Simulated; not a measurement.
# TiO2 (Rutile, P4_2/mnm): phonons and vibrational spectra, part 2 of 2

Wanted: phonon frequencies of TiO2 (Rutile, P4_2/mnm) and what follows from them.

DFT PBE, scalar-relativistic, plane waves, PAW.

So far. Step 3 (Tight relaxation): The largest force component left is 0.40 meV/Å and the pressure is 0.004 GPa, within the tolerances set. The cell now holds 10.65 Å³/atom. Step 4 (Linear response at the zone centre): Before it was imposed, the acoustic sum rule was missed by 1.4e-4 eV/Å². Small misses are needed for a sound result but don't prove that mesh and cutoff are converged. The relaxed cell has a = 4.643, c = 2.964 Å (conventional setting).

### Step 5. Phonons on a q mesh (continued)

Frequencies (cm⁻¹) solved at each irreducible wavevector; negative means imaginary. Frequencies by wavevector, by row:

| q in reciprocal lattice units | star | mode 1 | mode 2 | mode 3 | mode 4 | mode 16 | mode 17 | mode 18 |
| --- | --- | --- | --- | --- | --- | --- | --- | --- |
| 0 0 0 | 1 | -107.2 | -74.4 | -74.4 | -37.7 | 469.2 | 566.7 | 770.7 |
| 0 0 0.25 | 2 | -64 | -64 | 183.2 | 223.5 | 543.8 | 713.4 | 729.2 |
| 0 0 -0.5 | 1 | 45.8 | 45.8 | 200.8 | 200.8 | 523.8 | 671.2 | 671.2 |
| 0 -0.5 0 | 2 | -49.7 | -49.7 | 191.2 | 191.2 | 526.5 | 758.6 | 758.6 |
| 0 -0.5 0.25 | 4 | 69.4 | 69.4 | 201.6 | 201.6 | 525.6 | 704.6 | 704.6 |
| 0 -0.5 -0.5 | 2 | -60.7 | -60.7 | 75.8 | 75.8 | 523 | 645.9 | 645.9 |
| -0.5 -0.5 0 | 1 | -53.8 | -53.8 | -45.1 | -45.1 | 519.9 | 740.2 | 740.2 |
| -0.5 -0.5 0.25 | 2 | -74.5 | -74.5 | 230.5 | 230.5 | 480.6 | 712.5 | 712.5 |
| -0.5 -0.5 -0.5 | 1 | 58.3 | 58.3 | 183.3 | 183.3 | 464.8 | 676.4 | 676.4 |

Interpolated from a 2×2×4 q mesh, with the LO-TO term (at Γ the limit along the path; where Γ stands inside the path, tables give the limit on arrival). The phonon branches at the labelled points (cm⁻¹):

| point | branch 1 | branch 2 | branch 3 | branch 4 | branch 15 | branch 16 | branch 17 | branch 18 |
| --- | --- | --- | --- | --- | --- | --- | --- | --- |
| Γ | -107 | -74 | -38 | 0 | 469 | 567 | 744 | 771 |
| halfway | -71 | -39 | 122 | 124 | 492 | 557 | 749 | 767 |
| X | -50 | -50 | 191 | 191 | 526 | 526 | 759 | 759 |
| halfway | -47 | -47 | 158 | 158 | 514 | 514 | 755 | 755 |
| M | -54 | -54 | -45 | -45 | 520 | 520 | 740 | 740 |
| halfway | -61 | -41 | 80 | 147 | 505 | 533 | 757 | 767 |
| Γ | -107 | -74 | -38 | 0 | 469 | 567 | 744 | 771 |
| halfway | -64 | -64 | 183 | 224 | 450 | 544 | 713 | 729 |
| Z | 46 | 46 | 201 | 201 | 524 | 524 | 671 | 671 |
| halfway | 50 | 50 | 135 | 135 | 524 | 524 | 660 | 660 |
| R | -61 | -61 | 76 | 76 | 523 | 523 | 646 | 646 |
| halfway | 56 | 56 | 139 | 139 | 496 | 496 | 664 | 664 |
| A | 58 | 58 | 183 | 183 | 465 | 465 | 676 | 676 |
| halfway | 34 | 55 | 56 | 201 | 507 | 514 | 647 | 675 |
| Z | 46 | 46 | 201 | 201 | 524 | 524 | 671 | 671 |
| jump to X | -50 | -50 | 191 | 191 | 526 | 526 | 759 | 759 |
| halfway | 69 | 69 | 202 | 202 | 526 | 526 | 705 | 705 |
| R | -61 | -61 | 76 | 76 | 523 | 523 | 646 | 646 |
| jump to M | -54 | -54 | -45 | -45 | 520 | 520 | 740 | 740 |
| halfway | -74 | -74 | 230 | 230 | 481 | 481 | 713 | 713 |
| A | 58 | 58 | 183 | 183 | 465 | 465 | 676 | 676 |

Tetrahedra on a 14×14×24 mesh, mean over bins of 10 cm-1. Interpolated from a 2×2×4 q mesh. The phonon density of states by wavenumber; read off at these points:

| wavenumber (cm⁻¹) | phonon density of states (1/cm⁻¹/cell) |
| --- | --- |
| -105 | 2.0e-5 |
| -75 | 0.00191 |
| -45 | 0.0226 |
| -15 | 0.00932 |
| 15 | 0.00929 |
| 45 | 0.0255 |
| 75 | 0.00396 |
| 105 | 0.00548 |
| 135 | 0.00823 |
| 165 | 0.0157 |
| 195 | 0.0431 |
| 205 | 0.0456 |
| 225 | 0.0321 |
| 255 | 0.0307 |
| 285 | 0.0484 |
| 315 | 0.0333 |
| 355 | 0.0339 |
| 375 | 0.0423 |
| 385 | 0.0311 |
| 415 | 0.0225 |
| 435 | 0.0771 |
| 445 | 0.0552 |
| 475 | 0.0234 |
| 505 | 0.0314 |
| 515 | 0.0332 |
| 535 | 0.0163 |
| 565 | 0.00428 |
| 595 | 0 |
| 625 | 0 |
| 655 | 0.0101 |
| 685 | 0.0172 |
| 715 | 0.0174 |
| 745 | 0.0209 |
| 775 | 8.0e-5 |

The partial phonon density of states has structure finer than the step of the table below, so its rows give means over 25 cm⁻¹, whole bins alone (the curve runs from -117 to 804 cm⁻¹). Peaks (cm⁻¹: height): O 201.4: 0.0299, 288.3: 0.0351, 369.4: 0.0346, 433.1: 0.0682, 508.4: 0.0247, 745.9: 0.0180; Ti -47.7: 0.0217, 50.8: 0.0267, 201.4: 0.0144, 328.8: 0.012, 491.0: 0.00978.

Phonopy on the run's constants, 13x13x19 mesh, Gaussian sigma 6.6 cm-1. Interpolated from a 2×2×4 q mesh. The partial phonon density of states by wavenumber; means over each step; values in 1/cm⁻¹/cell:

| wavenumber (cm⁻¹) | O | Ti |
| --- | --- | --- |
| -100 | 6.2e-5 | 1.2e-4 |
| -75 | 1.9e-4 | 0.00386 |
| -50 | 2.1e-4 | 0.0183 |
| -25 | 9.7e-5 | 0.0142 |
| 0 | 4.0e-5 | 0.00418 |
| 25 | 1.4e-4 | 0.0109 |
| 50 | 4.4e-4 | 0.0233 |
| 75 | 7.3e-4 | 0.00852 |
| 100 | 0.00140 | 0.00386 |
| 125 | 0.00193 | 0.00419 |
| 150 | 0.00474 | 0.00751 |
| 175 | 0.0127 | 0.00987 |
| 200 | 0.0269 | 0.0133 |
| 225 | 0.0231 | 0.00938 |
| 250 | 0.0210 | 0.00947 |
| 275 | 0.0289 | 0.0113 |
| 300 | 0.0312 | 0.00889 |
| 325 | 0.0246 | 0.0110 |
| 350 | 0.0282 | 0.00830 |
| 375 | 0.0310 | 0.00656 |
| 400 | 0.0193 | 0.00782 |
| 425 | 0.0481 | 0.00860 |
| 450 | 0.0341 | 0.00793 |
| 475 | 0.0149 | 0.00822 |
| 500 | 0.0225 | 0.00871 |
| 525 | 0.0205 | 0.00344 |
| 550 | 0.00953 | 4.3e-4 |
| 575 | 0.00163 | 3.0e-5 |
| 600 | 1.2e-6 | 0 |
| 625 | 1.4e-4 | 3.2e-6 |
| 650 | 0.00639 | 3.0e-4 |
| 675 | 0.0155 | 0.00134 |
| 700 | 0.0150 | 0.00203 |
| 725 | 0.0155 | 0.00210 |
| 750 | 0.0163 | 0.00176 |
| 775 | 0.00334 | 2.6e-4 |

Symmetry leaves 9 wavevectors to solve. The lowest mode among them, the acoustic zeros apart, lies at Γ and is imaginary, 107.2i cm⁻¹, so the energy falls along it.

### Step 6. What came out

| Property | Result |
| --- | --- |
| space group after relaxation (within 0.01 Å) | P4_2/mnm |
| volume per atom | 10.7 Å³ |
| gap on the k-mesh | 1.86 eV |
| highest optical mode at the zone centre (no LO-TO term) | 771 cm⁻¹ |
| lowest optical zone-centre mode | -107 cm⁻¹ |
| lowest mode on the q mesh (acoustic modes at Γ apart) | -107 cm⁻¹ |
| highest frequency on the path or at a solved wavevector | 771 cm⁻¹ |
| imaginary modes on the 2×2×4 q mesh | yes |

In words: Modes are clearly imaginary (beyond 10i cm⁻¹) at 6 of the 9 irreducible wavevectors, most at Γ (107.2i cm⁻¹), so this structure is not a minimum of the energy. Without the field, the optical modes at Γ span -107 to 771 cm⁻¹ (negative means imaginary). The highest mode in this list at Γ, 770.7 cm⁻¹, is mostly motion of O (100 % of the kinetic energy). The program warns that the interpolation holds no quadrupole term, so branches close to Γ can be off in this crystal. These are harmonic frequencies at zero temperature: anharmonic shifts, linewidths and thermal expansion are left out.

Calculation against experiment:

| quantity | measured | PBE, PAW |
| --- | --- | --- |
| lattice constant a (Å) | 4.592 | 4.643 (+1.1 %) |
| lattice constant c (Å) | 2.958 | 2.964 (+0.2 %) |
| band gap (least gap) (eV) | 3.03 | 1.86 (-1.17 eV) |

Measured values from arxiv:1502.04667 (2015) and arxiv:1612.05679 (2016).

**Verdict.** The lattice constant a is off by +1.1 %: fair agreement. The lattice constant c is off by +0.2 %: good agreement. The band gap is off by -1.17 eV: a clear miss. Local and semilocal functionals usually give gaps below the measured ones. Zero-point and thermal motion shift the measured gap. The grades are ours: good and fair within 0.7 and 1.5 % for the lattice constant a and 0.8 and 2 % for the lattice constant c. For lattice constants the calculation has a static lattice, without zero-point motion or thermal expansion (measured at up to 300 K).

Measured cost of this study's runs, whether or not they are used above (PBE, TiO2, 6 atoms, cutoff 420 eV), all on 4 threads of Arm Neoverse V1, shared host:

| run | k-mesh | q-mesh | runs | wall time |
| --- | --- | --- | --- | --- |
| SCF | 4×4×6 | – | 1 | 0.75 s |
| cell relaxation | 6×6×8 | – | 2 | 4.9 to 12 s each |
| DFPT phonons | 6×6×8 | – | 1 | 26 s |
| DFPT phonons | 6×6×8 | 2×2×4 | 1 | 4.9 min |
| DFPT phonons | 6×6×8 | 1×1×2 | 1 | 42 s |
| DFPT phonons | 6×6×9 | 2×2×3 | 1 | 3.9 min |

[Hosts, paths, dates, database ids (printed as entryN), source tags and the programs' standing remarks are cut or masked in the printed files.]
